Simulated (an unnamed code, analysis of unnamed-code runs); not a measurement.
**Sn_Li (+2) in a 64-atom cell of LiCl (Fm-3m)**

Wanted: the geometry of Sn_Li at charge +2 in LiCl (Fm-3m), and the states that it brings. We take a cell of 64 host atoms with 1 Li taken out and 1 Sn put in.

Program: the unnamed code. Level of theory: plane-wave PAW DFT, r2SCAN; relaxation and single points of a defect supercell at fixed charge in a uniform background. Results are calculated unless marked as measured.

## 1. Set-up

The cell holds 64 atoms: 31 Li, 32 Cl and 1 Sn. Cell: a = 10.224 Å, b = 10.224 Å, c = 10.224 Å, α = 90.0°, β = 90.0°, γ = 90.0°. It derives from LiCl (space group Fm-3m). Nearest the centre at fractional (0.500, 0.500, 0.500): Sn57 at 0.00 Å, Cl31 at 2.56 Å, Cl61 at 2.56 Å, Cl53 at 2.56 Å, Cl63 at 2.56 Å, Cl62 at 2.56 Å, Cl46 at 2.56 Å, Li12 at 3.61 Å. The cell carries charge +2.

Structure file:

```xyz
64
Lattice="10.2237 0.0000 0.0000 0.0000 10.2237 0.0000 0.0000 0.0000 10.2237" Properties=species:S:1:pos:R:3 pbc="T T T"
Li    0.0000    0.0000    0.0000
Li    0.0000    2.5559    2.5559
Li    2.5559    0.0000    2.5559
Li    2.5559    2.5559    0.0000
Cl    0.0000    0.0000    2.5559
Cl    0.0000    2.5559    0.0000
Cl    2.5559    0.0000    0.0000
Cl    2.5559    2.5559    2.5559
Li    0.0000    0.0000    5.1118
Li    0.0000    2.5559    7.6678
Li    2.5559    0.0000    7.6678
Li    2.5559    2.5559    5.1118
Cl    0.0000    0.0000    7.6678
Cl    0.0000    2.5559    5.1118
Cl    2.5559    0.0000    5.1118
Cl    2.5559    2.5559    7.6678
Li    0.0000    5.1118    0.0000
Li    0.0000    7.6678    2.5559
Li    2.5559    5.1118    2.5559
Li    2.5559    7.6678    0.0000
Cl    0.0000    5.1118    2.5559
Cl    0.0000    7.6678    0.0000
Cl    2.5559    5.1118    0.0000
Cl    2.5559    7.6678    2.5559
Li    0.0000    5.1118    5.1118
Li    0.0000    7.6678    7.6678
Li    2.5559    5.1118    7.6678
Li    2.5559    7.6678    5.1118
Cl    0.0000    5.1118    7.6678
Cl    0.0000    7.6678    5.1118
Cl    2.5559    5.1118    5.1118
Cl    2.5559    7.6678    7.6678
Li    5.1118    0.0000    0.0000
Li    5.1118    2.5559    2.5559
Li    7.6678    0.0000    2.5559
Li    7.6678    2.5559    0.0000
Cl    5.1118    0.0000    2.5559
Cl    5.1118    2.5559    0.0000
Cl    7.6678    0.0000    0.0000
Cl    7.6678    2.5559    2.5559
Li    5.1118    0.0000    5.1118
Li    5.1118    2.5559    7.6678
Li    7.6678    0.0000    7.6678
Li    7.6678    2.5559    5.1118
Cl    5.1118    0.0000    7.6678
Cl    5.1118    2.5559    5.1118
Cl    7.6678    0.0000    5.1118
Cl    7.6678    2.5559    7.6678
Li    5.1118    5.1118    0.0000
Li    5.1118    7.6678    2.5559
Li    7.6678    5.1118    2.5559
Li    7.6678    7.6678    0.0000
Cl    5.1118    5.1118    2.5559
Cl    5.1118    7.6678    0.0000
Cl    7.6678    5.1118    0.0000
Cl    7.6678    7.6678    2.5559
Sn    5.1118    5.1118    5.1118
Li    5.1118    7.6678    7.6678
Li    7.6678    5.1118    7.6678
Li    7.6678    7.6678    5.1118
Cl    5.1118    5.1118    7.6678
Cl    5.1118    7.6678    5.1118
Cl    7.6678    5.1118    5.1118
Cl    7.6678    7.6678    7.6678
```

Screening for the image-charge correction: ε∞ = 3.15, ε0 = 9.36, computed on the host (DFPT, PBEsol, on the LDA cell), and a cell off the functional's own equilibrium shifts the ionic part.

The cell's shortest repeat is 10.2 Å.

Spin is on, and the cell's moment is fixed at 1 μB.

## 2. Geometry, r2SCAN

Random displacements of about 0.05 Å break the site symmetry at the start, so that the relaxation can reach a distorted minimum if there is one. Forces are taken at the zone centre alone. The cell holds 2 electrons fewer than the neutral one, with a uniform background that keeps it neutral on the whole. The electron count is odd, so at least one spin is unpaired; this run locks the moment at 1 μB.

Input file qp2_M1.relax_smeared/input.yaml:

```yaml
crystal:
  lattice:
    - [5.11184558, 0.0, 0.0]
    - [0.0, 5.11184558, 0.0]
    - [0.0, 0.0, 5.11184558]
  atoms:
    - { symbol: Li, position: [0.0, 0.0, 0.0] }
    - { symbol: Li, position: [0.0, 0.5, 0.5] }
    - { symbol: Li, position: [0.5, 0.0, 0.5] }
    - { symbol: Li, position: [0.5, 0.5, 0.0] }
    - { symbol: Cl, position: [0.0, 0.0, 0.5] }
    - { symbol: Cl, position: [0.0, 0.5, 0.0] }
    - { symbol: Cl, position: [0.5, 0.0, 0.0] }
    - { symbol: Cl, position: [0.5, 0.5, 0.5] }
  supercell: [2, 2, 2]
  defects: [{ substitution: { at: 56, symbol: Sn } }]
total_charge: 2
basis:
  ecutwfc: 500
  xc_grid: 2
hamiltonian:
  xc: r2scan
kpoints:
  mp_grid: { grid: [1, 1, 1] }
magnetization:
  spin_polarized: true
  initial_magnetization: 1
  spin_locking: { lock_magnetization: hard }
scf:
  occupations: { method: fermi_dirac, width: 0.01 }
  max_iter: 100
output:
  forces: true
  charged_corrections: { epsilon: 3.15, static_epsilon: 9.36 }
relax:
  f_tol: 0.01
  max_steps: 80
  random_displacement: { amplitude: 0.05, seed: 5775 }
checkpoint:
  write: "../qp2_M1.relax_smeared.run"
  compress: false
  write_wavefunctions: true
  write_every: 100000
```

Command:

```sh
$ dft run input.yaml --threads 4 --pin off --max-ram 14131MiB --backend cpu --events-out ev --progress --plain --runs-dir out
```

Numbers of over 12 decimals in the logs are rounded to 6 here.

The program printed:

```text
[... repeated set-up lines and file paths are left out, and long positions are rounded to six places ...]
Warning: This run holds its total moment fixed (magnetization.spin_locking.lock_magnetization: hard) and mixes its density by anderson or broyden (scf.mixing.algorithm, typed or taken by auto). [...]
Engine: dft, aarch64-unknown-linux-gnu
Pseudopotentials: kind: paw
Pseudopotential: Li, paw, valence charge 3, recommended cutoff 500 eV (meta_gga), Li.paw
Pseudopotential: Cl, paw, valence charge 7, recommended cutoff 500 eV (meta_gga), Cl.paw
Pseudopotential: Sn, paw, valence charge 14, recommended cutoff 500 eV (meta_gga), Sn.paw
Functional definition: r2SCAN
  parameter k0 = 0.174
  parameter k1 = 0.065
  parameter a1 = 4.9479
  exchange = r2scan_x(k0 = k0, k1 = k1, a1 = a1)
  correlation = r2scan_c
Crystal: 64 atoms, lattice volume = 1068.620 Å³
Basis set: ecut = 500 eV, 27201 PW (Γ), exchange–correlation on 150×150×150 points (8 copies of the dense FFT grid, shifted against one another)
Bands: 229, of which v1, the nominal top of the filled ones, is band 165 counted from 1 (164 counted from 0)
Symmetry: 1 space group operations
k-points: 1
Non-local potential: Li, projectors of the file, l = 0: 3, l = 1: 2, l = 2: 1
Non-local potential: Cl, projectors of the file, l = 0: 2, l = 1: 2, l = 2: 2
Non-local potential: Sn, projectors of the file, l = 0: 2, l = 1: 2, l = 2: 2, l = 3: 2
PAW form: soft (Blöchl's): semilocal exchange-correlation on the pseudo side does not see the compensation charge
PAW frozen core: Cl, regenerated for the run's functional (the file was generated under x = pbe(κ = 0.804, μ = 0.219515), c = pbe(β = 0.066725))
PAW frozen core: Sn, regenerated for the run's functional (the file was generated under x = pbe(κ = 0.804, μ = 0.219515), c = pbe(β = 0.066725))
PAW one-centre angular grid: Li, 302 points (default); XC on 327 of its mesh's 2665 points in the sphere
PAW one-centre angular grid: Cl, 302 points (default); XC on 160 Gauss nodes
PAW one-centre angular grid: Sn, 590 points (default); XC on 249 of its mesh's 2787 points in the sphere
Initial density: superposition of atomic densities (chi_scale 0.1, normalization cell, long waves kept (reshape's long-wave potential 0.20 eV rms))
Starting moments: Σ|m| = 1 μB on 64 of 64 sites
Initial wavefunctions: pseudopotential atomic-orbital guess
Functional: x = r2scan, c = r2scan; τ floored in thin density (d = 2e-4 eV/Å³)
SCF iter   1: F=—  HF=-47202.615234 eV  |F-HF|=—  |Δ(HF+E_count)|=         —  Δρ=1.97e-2 (↑1.66e-2 ↓1.97e-2)  dr2=1.05e1  dr2_τ=2.16e-2  dr2_m=7.56e-2  M=1.000 μB ∫|m|=1.060 μB  β_m=1.20  ethr=3.10e-3  ⟨swp⟩=11.0  Hψ=2896  notcnv=0  defer=64
preconditioner: auto → Resta (q_TF=auto, 2.242 Å⁻¹)  ε∞=2.8  [insulator: Δε(μ)=1.824 eV  Ē_g=13.588 eV  σ=0.010 eV  W_gap=1.00  n_scr=202 (ndim 8)  ℏωp=18.2 eV  f_vac=0.000  D(μ)=0.00/eV (n_scr^D=0)  ε∞_Penn≈2.8]
spin=Collinear: Resta preconditioning applied to the charge; magnetization (m = ρ↑ − ρ↓) channel mixes plain (no charge-response kernel on spin).
SCF iter   2: F=—  HF=-47205.769843 eV  |F-HF|=—  |Δ(HF+E_count)|=    3.15e0  Δρ=1.27e-2 (↑1.27e-2 ↓1.24e-2)  dr2=5.25e0  dr2_τ=3.45e-2  dr2_m=1.70e-3  M=1.000 μB ∫|m|=1.188 μB  β_m=1.20  ethr=3.10e-3  ⟨swp⟩=2.5  Hψ=773  notcnv=0  defer=117  κ⁻¹=1.0e0(r=1)
SCF iter   3: F=—  HF=-47205.752815 eV  |F-HF|=—  |Δ(HF+E_count)|=   1.70e-2  Δρ=4.01e-3 (↑3.11e-3 ↓4.01e-3)  dr2=5.67e-1  dr2_τ=4.82e-3  dr2_m=7.84e-3  M=1.000 μB ∫|m|=1.250 μB  β_m=1.20  ethr=1.59e-3  ⟨swp⟩=3.0  Hψ=632  notcnv=0  defer=117  κ⁻¹=4.1e-2(r=2)
SCF iter   4: F=—  HF=-47205.750324 eV  |F-HF|=—  |Δ(HF+E_count)|=   2.49e-3  Δρ=1.83e-3 (↑1.83e-3 ↓1.61e-3)  dr2=1.36e-1  dr2_τ=5.43e-4  dr2_m=2.18e-3  M=1.000 μB ∫|m|=1.200 μB  β_m=1.20  ethr=1.72e-4  ⟨swp⟩=3.0  Hψ=732  notcnv=0  defer=120  κ⁻¹=2.0e-2(r=3)
SCF iter   5: F=—  HF=-47205.759444 eV  |F-HF|=—  |Δ(HF+E_count)|=   9.12e-3  Δρ=7.43e-4 (↑7.43e-4 ↓7.21e-4)  dr2=1.48e-2  dr2_τ=1.72e-4  dr2_m=3.95e-4  M=1.000 μB ∫|m|=1.184 μB  β_m=1.20  ethr=4.12e-5  ⟨swp⟩=3.0  Hψ=622  notcnv=0  defer=120  κ⁻¹=3.4e-3(r=4)
SCF iter   6: F=—  HF=-47205.767292 eV  |F-HF|=—  |Δ(HF+E_count)|=   7.85e-3  Δρ=4.43e-4 (↑4.43e-4 ↓4.43e-4)  dr2=5.53e-3  dr2_τ=7.27e-5  dr2_m=1.16e-5  M=1.000 μB ∫|m|=1.188 μB  β_m=1.20  ethr=4.49e-6  ⟨swp⟩=2.0  Hψ=710  notcnv=0  defer=120  κ⁻¹=3.6e-4(r=5)
SCF iter   7: F=—  HF=-47205.771242 eV  |F-HF|=—  |Δ(HF+E_count)|=   3.95e-3  Δρ=1.26e-4 (↑1.26e-4 ↓1.21e-4)  dr2=3.61e-4  dr2_τ=7.02e-6  dr2_m=2.50e-5  M=1.000 μB ∫|m|=1.196 μB  β_m=1.20  ethr=1.68e-6  ⟨swp⟩=3.0  Hψ=613  notcnv=0  defer=120  κ⁻¹=4.2e-5(r=6)
SCF iter   8: F=—  HF=-47205.770229 eV  |F-HF|=—  |Δ(HF+E_count)|=   1.01e-3  Δρ=5.86e-5 (↑5.59e-5 ↓5.86e-5)  dr2=9.88e-5  dr2_τ=1.76e-6  dr2_m=7.67e-7  M=1.000 μB ∫|m|=1.191 μB  β_m=1.20  ethr=1.10e-7  ⟨swp⟩=2.0  Hψ=543  notcnv=0  defer=120  κ⁻¹=1.5e-5(r=7)
SCF iter   9: F=—  HF=-47205.770299 eV  |F-HF|=—  |Δ(HF+E_count)|=   6.94e-5  Δρ=2.44e-5 (↑2.44e-5 ↓2.16e-5)  dr2=1.32e-5  dr2_τ=2.89e-7  dr2_m=6.45e-7  M=1.000 μB ∫|m|=1.190 μB  β_m=1.20  ethr=3.00e-8  ⟨swp⟩=2.0  Hψ=548  notcnv=0  defer=120  κ⁻¹=2.8e-6(r=8)
SCF iter  10: F=—  HF=-47205.770314 eV  |F-HF|=—  |Δ(HF+E_count)|=   1.54e-5  Δρ=1.13e-5 (↑1.04e-5 ↓1.13e-5)  dr2=3.02e-6  dr2_τ=4.72e-8  dr2_m=2.24e-8  M=1.000 μB ∫|m|=1.191 μB  β_m=1.20  ethr=7.60e-10  ⟨swp⟩=4.0  Hψ=1262  notcnv=0  κ⁻¹=3.6e-7(r=8)
SCF iter  11: F=—  HF=-47205.770317 eV  |F-HF|=—  |Δ(HF+E_count)|=   2.37e-6  Δρ=5.79e-6 (↑5.79e-6 ↓5.47e-6)  dr2=8.93e-7  dr2_τ=1.22e-8  dr2_m=1.27e-8  M=1.000 μB ∫|m|=1.191 μB  β_m=1.20  ethr=7.60e-10  ⟨swp⟩=3.5  Hψ=1036  notcnv=0  κ⁻¹=1.9e-6(r=8)
SCF iter  12: F=-47205.770317 eV  HF=-47205.770317 eV  |F-HF|=3.34e-9  |Δ(HF+E_count)|=   7.70e-7  Δρ=1.22e-6 (↑1.22e-6 ↓1.22e-6)  dr2=5.52e-8  dr2_τ=7.06e-10  dr2_m=8.59e-10  M=1.000 μB ∫|m|=1.191 μB  ethr=2.72e-10  ⟨swp⟩=3.0  Hψ=1022  notcnv=0
SCF 1 converged in 12 iterations: F = -47205.770317 eV  dr2 = 5.52e-8
  greatest PAW one-centre occupation: 0.999 electrons in one spin orbital (limit 2), on the Li atom at site 34 (counted from 0), in its partial waves of l = 0
relax step   1: F+E_penalty+E_count = -47205.77031744 eV  Δ(F+E_penalty+E_count) = +0.000e0 eV  max|allowed force component| = 7.229e-1 eV/Å  Δτ_max = 0.0000 Å  (12 SCF iters, dr2 threshold 2.50e-6 eV, accepted)
[... the SCF cycles and remarks between the steps are left out from here to the last step ...]
relax step   2: F+E_penalty+E_count = -47206.67931022 eV  Δ(F+E_penalty+E_count) = -9.090e-1 eV  max|allowed force component| = 2.981e-1 eV/Å  Δτ_max = 0.1982 Å  (8 SCF iters, dr2 threshold 3.27e-5 eV, accepted)
relax step   3: F+E_penalty+E_count = -47206.87888058 eV  Δ(F+E_penalty+E_count) = -1.996e-1 eV  max|allowed force component| = 1.746e-1 eV/Å  Δτ_max = 0.1011 Å  (8 SCF iters, dr2 threshold 5.55e-6 eV, accepted)
relax step   4: F+E_penalty+E_count = -47206.89084182 eV  Δ(F+E_penalty+E_count) = -1.196e-2 eV  max|allowed force component| = 5.216e-3 eV/Å  Δτ_max = 0.0219 Å  (7 SCF iters, dr2 threshold 5.18e-6 eV, accepted)
iter 1 solved again at ethr=1.14e-10 eV; its pass at ethr=3.10e-3 eV (dr2=3.74e-7 eV) is discarded
SCF iter   1: F=—  HF=-47206.890841 eV  |F-HF|=—  |Δ(HF+E_count)|=         —  Δρ=4.02e-6 (↑4.02e-6 ↓4.02e-6)  dr2=3.74e-7  dr2_τ=1.46e-8  dr2_m=1.83e-9  M=1.000 μB ∫|m|=1.192 μB  β_m=1.20  ethr=1.14e-10  ⟨swp⟩=1.0  Hψ=1276  notcnv=0  defer=117
SCF iter   2: F=—  HF=-47206.890842 eV  |F-HF|=—  |Δ(HF+E_count)|=   2.02e-7  Δρ=2.99e-6 (↑2.97e-6 ↓2.99e-6)  dr2=2.15e-7  dr2_τ=7.73e-9  dr2_m=6.69e-11  M=1.000 μB ∫|m|=1.192 μB  β_m=1.20  ethr=1.14e-10  ⟨swp⟩=1.5  Hψ=342  notcnv=0  defer=117  κ⁻¹=1.0e0(r=1)
SCF iter   3: F=—  HF=-47206.890842 eV  |F-HF|=—  |Δ(HF+E_count)|=   2.64e-7  Δρ=6.01e-7 (↑6.01e-7 ↓5.83e-7)  dr2=1.69e-8  dr2_τ=3.15e-10  dr2_m=4.92e-10  M=1.000 μB ∫|m|=1.192 μB  β_m=1.20  ethr=3.04e-11  ⟨swp⟩=2.0  Hψ=1369  notcnv=0  κ⁻¹=2.1e-2(r=2)
SCF iter   4: F=-47206.890842 eV  HF=-47206.890842 eV  |F-HF|=5.82e-10  |Δ(HF+E_count)|=   9.15e-9  Δρ=3.09e-7 (↑3.09e-7 ↓2.84e-7)  dr2=5.13e-9  dr2_τ=3.35e-11  dr2_m=4.37e-11  M=1.000 μB ∫|m|=1.192 μB  ethr=5.15e-12  ⟨swp⟩=2.5  Hψ=797  notcnv=0
SCF 5 converged in 4 iterations: F = -47206.890842 eV  dr2 = 5.13e-9
relax step   5: F+E_penalty+E_count = -47206.89084189 eV  Δ(F+E_penalty+E_count) = -6.646e-8 eV  max|allowed force component| = 5.254e-3 eV/Å  Δτ_max = 0.0000 Å  (4 SCF iters, accepted)
NSCF: frozen V_eff on 1 k-points
the band table was solved once a step of the walk had ended and its energy, with any forces and stress, was formed, with the checks that follow a solve (2400 applications of the Hamiltonian). They found nothing against the state; [...]
iter 1 solved again at ethr=1.63e-12 eV; its pass at ethr=3.10e-3 eV (dr2=5.38e-9 eV) is discarded
SCF iter   1: F=—  HF=-47206.890842 eV  |F-HF|=—  |Δ(HF+E_count)|=         —  Δρ=3.09e-7 (↑3.09e-7 ↓2.85e-7)  dr2=5.09e-9  dr2_τ=3.34e-11  dr2_m=4.40e-11  M=1.000 μB ∫|m|=1.192 μB  β_m=1.20  ethr=1.63e-12  ⟨swp⟩=2.0  Hψ=1544  notcnv=0
SCF iter   2: F=-47206.890842 eV  HF=-47206.890842 eV  |F-HF|=3.49e-10  |Δ(HF+E_count)|=  1.31e-10  Δρ=2.13e-7 (↑2.07e-7 ↓2.13e-7)  dr2=2.54e-9  dr2_τ=1.63e-11  dr2_m=2.24e-12  M=1.000 μB ∫|m|=1.192 μB  ethr=1.55e-12  ⟨swp⟩=2.0  Hψ=705  notcnv=0
SCF 6 converged in 2 iterations: F = -47206.890842 eV  dr2 = 2.54e-9
NSCF: frozen V_eff on 1 k-points
the band table was solved once a step of the walk had ended and its energy, with any forces and stress, was formed, with the checks that follow a solve (1719 applications of the Hamiltonian). They found nothing against the state; [...]
SCF converged after 2 iterations
Stability not checked: this state was not tested for a lower state beside it, because the mixer in use, unlike msr1, does not test its closes by its own steps (another_mixer; see scf.mixing.algorithm and scf.lower_state_search)
Magnetization: 1.0000 μB (165.0000 up, 164.0000 down)
Absolute magnetization: 1.1263 μB (∫|ρ↑−ρ↓|, with the PAW one-centre terms)
Spin contamination: 0.0015 ħ² per cell (⟨S²⟩ above its minimum at these occupations)
Per-site moments (μB) at R_I (Å): [(0.000182366, 1.059229), (-1.8633861686017217e-5, 1.041003), (-1.86658462825199e-5, 1.041295), [... 61 left out ...]
Free energy (F): -47206.890842 eV
Harris-Foulkes:  -47206.890842 eV  (|F-HF|=3.49e-10)
Internal energy: -47206.890842 eV  (E = F + TS)
E sigma→0 (E₀):  -47206.890842 eV
Fermi energy:    3.714360 (↑ 5.571406, ↓ 2.869274) eV
--- Per-component energies (eV) ---
  E_band       = -3542.693780
  E_kinetic    = 6026.671016
  E_local      = -11629.672146  (includes V_loc(G=0)·N_el)
  E_nonlocal   = -159.049892
  E_hartree    = 3783.359953
  E_xc         = -4044.679683
  E_vxc        = -4895.681102  (∫ρ·V_xc dr)
  E_paw        = -26168.324055  (= ΣΔE_a)
  E_vpaw       = -712.585009  (= ΣTr[D̂ρ^β])
  E_aug_tail   = -0.002143  (compensation charges beyond the density's cutoff)
  E_vtau       = 260.905365  (kinetic-family band-sum trace: ∫τ·v_τ [+ j·A + Jᵃ·Aᵃ] dr)
  E_ewald      = -15011.564194
  E_core_change = -3.629698  (= ΣΔE_core)
  E_smearing   = -0.000000  (= −TS)
  E_closure    = -0.000000  (closes the sum)
  E_deformation_potential = 23.511720  (in the stress; not in F)
  Σ components = -47206.890842   (vs F -47206.890842, Δ=0.00e0)
--- Forces (eV/Å), atoms counted from 1 ---
  atom   1  Li     0.00002266     0.00129631     0.00100306
  atom   2  Li    -0.00052110     0.00252427     0.00147748
  [... 9 atoms left out ...]
  atom  12  Li    -0.00085917    -0.00119971    -0.00166928
  [... 18 atoms left out ...]
  atom  31  Cl     0.00070887    -0.00016879    -0.00020340
  [... 2 atoms left out ...]
  atom  34  Li     0.00005012    -0.00032342    -0.00099889
  [... 7 atoms left out ...]
  atom  42  Li    -0.00095975     0.00008347     0.00056309
  [... 3 atoms left out ...]
  atom  46  Cl     0.00017314     0.00066635    -0.00017696
  [... 6 atoms left out ...]
  atom  53  Cl     0.00000572    -0.00077010     0.00100573
  [... 3 atoms left out ...]
  atom  57  Sn     0.00069815     0.00006985    -0.00035232
  [... 3 atoms left out ...]
  atom  61  Cl    -0.00001371    -0.00026488    -0.00139700
  atom  62  Cl    -0.00020876    -0.00003308     0.00013357
  atom  63  Cl    -0.00129382     0.00013282    -0.00049191
  [... 1 atom left out ...]
  max |Σ_I F_I| component: 8.72e-3 eV/Å
--- Charged-cell corrections in eV (Makov–Payne, q = +2.000 e, ε = 9.360) ---
  F (periodic)     = -47206.890842  (uncorrected; the corrections below are reported, never added to it)
  E_corr1          = +0.853892  (monopole, q²α_M/2εL)
  F Makov-Payne    = -47206.036950  (F + E_corr1; no measured alignment; for a localised charge, not one spread in a band: unchecked)
  no potential alignment in this run, which stands beside a crystal: run the host's input off dft write-host-input, and read the two finished runs by dft place-levels (neither reads a slab, a wire or a sheet, whose cell leaves a vacuum)
--- Band table (eV) ---
  k-point 0 ↑: bands = ["-43.1171", "-43.1169", "-43.1169", "-42.9194", [... 221 left out ...] "12.6633", "12.6810", "12.6872", "12.6873"]
  k-point 0 ↓: bands = ["-43.1114", "-43.1112", "-43.1111", "-42.9195", [... 221 left out ...] "12.6779", "12.6828", "12.6957", "12.6959"]
--- Relaxed structure (5 steps of the walk, 5 accepted, 0 SCFs on fresh bases) ---
  F+E_penalty+E_count = -47206.89084189 eV   max|allowed force component| = 5.254e-3 eV/Å
  atoms:
    - { symbol: Li, position: [-0.000459, 0.000189, -0.000114] }
    - { symbol: Li, position: [-0.000344, 0.247186, 0.246919] }
    [... 9 atoms left out ...]
    - { symbol: Li, position: [0.235800, 0.236650, 0.500228] }
    [... 18 atoms left out ...]
    - { symbol: Cl, position: [0.247156, 0.500412, 0.500087] }
    [... 2 atoms left out ...]
    - { symbol: Li, position: [0.499538, 0.236534, 0.236323] }
    [... 7 atoms left out ...]
    - { symbol: Li, position: [0.499639, 0.236513, 0.763806] }
    [... 3 atoms left out ...]
    - { symbol: Cl, position: [0.499503, 0.247978, 0.500048] }
    [... 6 atoms left out ...]
    - { symbol: Cl, position: [0.499497, 0.500441, 0.247641] }
    [... 3 atoms left out ...]
    - { symbol: Sn, position: [0.499530, 0.500358, 0.500030] }
    [... 3 atoms left out ...]
    - { symbol: Cl, position: [0.499523, 0.500419, 0.752417] }
    - { symbol: Cl, position: [0.499540, 0.752725, 0.500040] }
    - { symbol: Cl, position: [0.751924, 0.500342, 0.500056] }
    [... 1 atom left out ...]
```

Elapsed: 2.5 min, on 4 threads of Arm Neoverse V1, shared host; peak memory 2.3 GiB; 9.8 min of CPU time.

Relaxation path:

```csv
step,energy less that of the first step (eV),largest force component (eV/Å)
1,0.0000,0.7229
2,-0.9090,0.2981
3,-1.1086,0.1746
4,-1.1205,0.0052
5,-1.1205,0.0053
```

The atoms that moved most (Å, from the sites as typed, ahead of the random displacement, the mean shift of all atoms taken out):

```csv
atom,dx,dy,dz,length
Li28,-0.142,0.141,0.002,0.200
Li51,0.142,0.000,-0.141,0.200
Li42,0.001,-0.142,0.141,0.200
Li58,-0.001,0.140,0.141,0.199
Li27,-0.141,0.001,0.141,0.199
Li44,0.142,-0.140,0.001,0.199
Li34,0.000,-0.141,-0.140,0.199
Li19,-0.140,0.000,-0.141,0.199
```

The largest force component ends at 0.0053 eV/Å, within the tolerance of 0.01 eV/Å. The energy fell by 1.12 eV, counted from the randomly displaced start.

Neighbours of Sn57 at the end:

```csv
atom,distance (Å)
Cl62,2.580
Cl31,2.580
Cl46,2.580
Cl61,2.580
Cl53,2.580
Cl63,2.580
Li12,3.813
Li50,3.813
Li59,3.813
Li19,3.813
Li60,3.813
Li34,3.814
Li44,3.814
Li27,3.814
Li58,3.814
Li42,3.814
```

(Continued in part 2 of 2.)

[Logs are printed without paths, hosts, clocks, repeated set-up lines and the standing remarks that a program may print on its own settings, such as how far it seeks lower states.]

[Hosts, paths, dates, database ids (printed as entryN), source tags and the programs' standing remarks are cut or masked in the printed files.]

[A defect's name tells the site on which it was built; relaxed atoms can leave that site.]

[For some hosts the program warned that the k-mesh of the response run may be too coarse for force constants and the static dielectric constant; such warnings are not shown here.]
